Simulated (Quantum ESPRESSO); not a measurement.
# Tuning a hybrid functional on HfO2, part 3 of 3

How does the gap of HfO2 depend on the share of exact exchange in a hybrid functional?

Quantum ESPRESSO 7.5; DFT PBE, scalar-relativistic, plane waves, PseudoDojo norm-conserving pseudopotentials, table sr-pbe-0.4.1-standard (the session's first sound run).

So far. Step 6 (Hybrid run, α = 0.15): At α = 0.15 the gap is 4.775 eV, +340 meV from α = 0.1.

### Step 7. Hybrid run, α = 0.2

Level of this step: DFT HSE-type hybrid, scalar-relativistic, plane waves, PseudoDojo norm-conserving pseudopotentials, table sr-pbe-0.4.1-standard (Quantum ESPRESSO).

The geometry of step 6 again, with the exact exchange changed.

scf.in reads:

```
 &control
    calculation='scf',
    prefix='x',
    outdir='./tmp',
    pseudo_dir='./pseudo',
    tprnfor=.false.,
    tstress=.false.,
 /
 &system
    ibrav=0,
    nat=3,
    ntyp=2,
    ecutwfc=84.0,
    input_dft='hse',
    occupations='fixed',
    nbnd=14,
    nqx1=2,
    nqx2=2,
    nqx3=2,
    ecutfock=126,
    exx_fraction=0.2,
 /
 &electrons
    conv_thr=1.0d-08,
    mixing_beta=0.7,
    electron_maxstep=100,
 /
ATOMIC_SPECIES
 Hf    178.4900  Hf.upf
 O      15.9990  O.upf
CELL_PARAMETERS angstrom
     0.000000000    2.557500000    2.557500000
     2.557500000    0.000000000    2.557500000
     2.557500000    2.557500000    0.000000000
ATOMIC_POSITIONS crystal
 Hf     0.000000000   0.000000000   0.000000000
 O      0.250000000   0.250000000   0.250000000
 O      0.750000000   0.750000000   0.750000000
K_POINTS automatic
 4 4 4 0 0 0
```

Started as:

```
$ OMP_NUM_THREADS=1 mpirun -n 8 pw.x -nk 8 -in scf.in > scf.out
```

What it wrote:

```text
[banner, memory and clock lines left out]
Program PWSCF v.7.5

     IMPORTANT: XC functional enforced from input :
     Exchange-correlation= HSE
                           (   1   4  12   4   0   0   0)
     EXX-fraction              =        0.25
     Any further DFT definition will be discarded
     Please, verify this is what you really want

     EXX fraction changed:   0.20
     Message from routine setup :
     BEWARE: nonlinear core correction is not consistent with hybrid XC
[...]
estimated scf accuracy    <          9.4E-11 Ry

     convergence has been achieved in   3 iterations

     Using ACE for calculation of exact exchange
     ACE projected onto    14 (nbndproj) and applied to    14 (nbnd) bands

!!   total energy              =    -175.99084776 Ry
     Harris-Foulkes estimate   =    -175.99084776 Ry
     est. exchange err (dexx)  =          8.6E-09 Ry
     - averaged Fock potential =       8.52707162 Ry
     + Fock energy (ACE)       =      -4.26355474 Ry

     EXX self-consistency reached

     XML data file, charge density, pseudopotentials, collected wavefunctions
```

It took 4.8 s on 8 MPI ranks of AMD EPYC 9B45 (Zen 5), shared host; peak memory 0.21 GiB; 37 s of CPU time.

At α = 0.2 the gap is 5.118 eV, +343 meV from α = 0.15.

### Step 8. Hybrid run, α = 0.25

The geometry of step 7 again, with the exact exchange changed.

Edit scf.in of step 7 so:

```diff
@@ -20,3 +20,3 @@
     ecutfock=126,
-    exx_fraction=0.2,
+    exx_fraction=0.25,
  /
```

What it wrote:

```text
[banner, memory and clock lines left out]
Program PWSCF v.7.5

     IMPORTANT: XC functional enforced from input :
     Exchange-correlation= HSE
                           (   1   4  12   4   0   0   0)
     EXX-fraction              =        0.25
     Any further DFT definition will be discarded
     Please, verify this is what you really want

     EXX fraction changed:   0.25
     Message from routine setup :
     BEWARE: nonlinear core correction is not consistent with hybrid XC
[...]
estimated scf accuracy    <          7.3E-09 Ry

     convergence has been achieved in   1 iterations

     Using ACE for calculation of exact exchange
     ACE projected onto    14 (nbndproj) and applied to    14 (nbnd) bands

!!   total energy              =    -175.13879779 Ry
     Harris-Foulkes estimate   =    -175.13879779 Ry
     est. exchange err (dexx)  =          3.2E-09 Ry
     - averaged Fock potential =      10.66103063 Ry
     + Fock energy (ACE)       =      -5.33053244 Ry

     EXX self-consistency reached

     XML data file, charge density, pseudopotentials, collected wavefunctions
```

Wall time 5.6 s (8 MPI ranks); peak memory 0.21 GiB; 44 s of CPU time.

At α = 0.25 the gap is 5.465 eV, +347 meV from α = 0.2.

### Step 9. Hybrid run, α = 0.3

Against step 8, at the same geometry, the exact exchange changes.

Edit scf.in of step 8 so:

```diff
@@ -20,3 +20,3 @@
     ecutfock=126,
-    exx_fraction=0.25,
+    exx_fraction=0.3,
  /
```

What it wrote:

```text
[banner, memory and clock lines left out]
Program PWSCF v.7.5

     IMPORTANT: XC functional enforced from input :
     Exchange-correlation= HSE
                           (   1   4  12   4   0   0   0)
     EXX-fraction              =        0.25
     Any further DFT definition will be discarded
     Please, verify this is what you really want

     EXX fraction changed:   0.30
     Message from routine setup :
     BEWARE: nonlinear core correction is not consistent with hybrid XC
[...]
estimated scf accuracy    <          9.4E-09 Ry

     convergence has been achieved in   2 iterations

     Using ACE for calculation of exact exchange
     ACE projected onto    14 (nbndproj) and applied to    14 (nbnd) bands

!!   total energy              =    -174.28786729 Ry
     Harris-Foulkes estimate   =    -174.28786730 Ry
     est. exchange err (dexx)  =          4.9E-09 Ry
     - averaged Fock potential =      12.79556769 Ry
     + Fock energy (ACE)       =      -6.39778405 Ry

     EXX self-consistency reached

     XML data file, charge density, pseudopotentials, collected wavefunctions
```

Wall time 5.5 s (8 MPI ranks); peak memory 0.21 GiB.

At α = 0.3 the gap is 5.814 eV, +349 meV from α = 0.25.

### Step 10. Hybrid run, α = 0.35

The geometry of step 9 again, with the exact exchange changed.

Edit scf.in of step 9 so:

```diff
@@ -20,3 +20,3 @@
     ecutfock=126,
-    exx_fraction=0.3,
+    exx_fraction=0.35,
  /
```

What it wrote:

```text
[banner, memory and clock lines left out]
Program PWSCF v.7.5

     IMPORTANT: XC functional enforced from input :
     Exchange-correlation= HSE
                           (   1   4  12   4   0   0   0)
     EXX-fraction              =        0.25
     Any further DFT definition will be discarded
     Please, verify this is what you really want

     EXX fraction changed:   0.35
     Message from routine setup :
     BEWARE: nonlinear core correction is not consistent with hybrid XC
[...]
estimated scf accuracy    <          4.3E-09 Ry

     convergence has been achieved in   1 iterations

     Using ACE for calculation of exact exchange
     ACE projected onto    14 (nbndproj) and applied to    14 (nbnd) bands

!!   total energy              =    -173.43803693 Ry
     Harris-Foulkes estimate   =    -173.43803694 Ry
     est. exchange err (dexx)  =          2.4E-09 Ry
     - averaged Fock potential =      14.93089833 Ry
     + Fock energy (ACE)       =      -7.46546742 Ry

     EXX self-consistency reached

     XML data file, charge density, pseudopotentials, collected wavefunctions
```

The job ended after 6 s (8 MPI ranks; peak memory 0.21 GiB).

At α = 0.35 the gap is 6.168 eV, +354 meV from α = 0.3.

### Step 11. Hybrid run, α = 0.4

The geometry of step 10 again, with the exact exchange changed.

Edit scf.in of step 10 so:

```diff
@@ -20,3 +20,3 @@
     ecutfock=126,
-    exx_fraction=0.35,
+    exx_fraction=0.4,
  /
```

What it wrote:

```text
[banner, memory and clock lines left out]
Program PWSCF v.7.5

     IMPORTANT: XC functional enforced from input :
     Exchange-correlation= HSE
                           (   1   4  12   4   0   0   0)
     EXX-fraction              =        0.25
     Any further DFT definition will be discarded
     Please, verify this is what you really want

     EXX fraction changed:   0.40
     Message from routine setup :
     BEWARE: nonlinear core correction is not consistent with hybrid XC
[...]
estimated scf accuracy    <          3.9E-09 Ry

     convergence has been achieved in   2 iterations

     Using ACE for calculation of exact exchange
     ACE projected onto    14 (nbndproj) and applied to    14 (nbnd) bands

!!   total energy              =    -172.58928795 Ry
     Harris-Foulkes estimate   =    -172.58928796 Ry
     est. exchange err (dexx)  =          4.4E-09 Ry
     - averaged Fock potential =      17.06666244 Ry
     + Fock energy (ACE)       =      -8.53333261 Ry

     EXX self-consistency reached

     XML data file, charge density, pseudopotentials, collected wavefunctions
```

It took 6 s on 8 MPI ranks; peak memory 0.21 GiB.

At α = 0.4 the gap is 6.523 eV, +356 meV from α = 0.35.

### Step 12. Hybrid run, α = 0.45

The geometry of step 11 again, with the exact exchange changed.

Edit scf.in of step 11 so:

```diff
@@ -20,3 +20,3 @@
     ecutfock=126,
-    exx_fraction=0.4,
+    exx_fraction=0.45,
  /
```

What it wrote:

```text
[banner, memory and clock lines left out]
Program PWSCF v.7.5

     IMPORTANT: XC functional enforced from input :
     Exchange-correlation= HSE
                           (   1   4  12   4   0   0   0)
     EXX-fraction              =        0.25
     Any further DFT definition will be discarded
     Please, verify this is what you really want

     EXX fraction changed:   0.45
     Message from routine setup :
     BEWARE: nonlinear core correction is not consistent with hybrid XC
[...]
estimated scf accuracy    <          7.7E-09 Ry

     convergence has been achieved in   2 iterations

     Using ACE for calculation of exact exchange
     ACE projected onto    14 (nbndproj) and applied to    14 (nbnd) bands

!!   total energy              =    -171.74160224 Ry
     Harris-Foulkes estimate   =    -171.74160225 Ry
     est. exchange err (dexx)  =          1.4E-09 Ry
     - averaged Fock potential =      19.20296575 Ry
     + Fock energy (ACE)       =      -9.60148547 Ry

     EXX self-consistency reached

     XML data file, charge density, pseudopotentials, collected wavefunctions
```

It took 6.4 s on 8 MPI ranks; peak memory 0.21 GiB.

At α = 0.45 the gap is 6.883 eV, +359 meV from α = 0.4.

### Step 13. What came out

```json
{
 "α = 0.01": "gap 3.833 eV",
 "α = 0.05": "gap 4.099 eV",
 "α = 0.1": "gap 4.435 eV",
 "α = 0.15": "gap 4.775 eV",
 "α = 0.2": "gap 5.118 eV",
 "α = 0.25": "gap 5.465 eV",
 "α = 0.3": "gap 5.814 eV",
 "α = 0.35": "gap 6.168 eV",
 "α = 0.4": "gap 6.523 eV",
 "α = 0.45": "gap 6.883 eV"
}
```

What this shows: The gap grows almost linearly with the share α of exact exchange: E_g = 3.74 eV + 6.93 eV · α, with a largest miss of 19 meV. The exchange is screened beyond 1/ω with ω = 0.106 per bohr, so only its short-range part is mixed in. The gap is read on the 4×4×4 mesh, with exchange summed on 2×2×2 points; an extremum off the mesh would lower it, and a coarse exchange sum shifts gap and slope. Total energies of these runs are not comparable with the semilocal one. The pseudopotentials and their core corrections were made with PBE. Spin–orbit coupling is left out.

[Launcher and loader lines and one remark on files are left out of these logs.]

[Logs are printed without paths, hosts, clocks, repeated set-up lines and the standing remarks that a program may print on its own settings, such as how far it seeks lower states.]

[Hosts, paths, dates, database ids (printed as entryN), source tags and the programs' standing remarks are cut or masked in the printed files.]
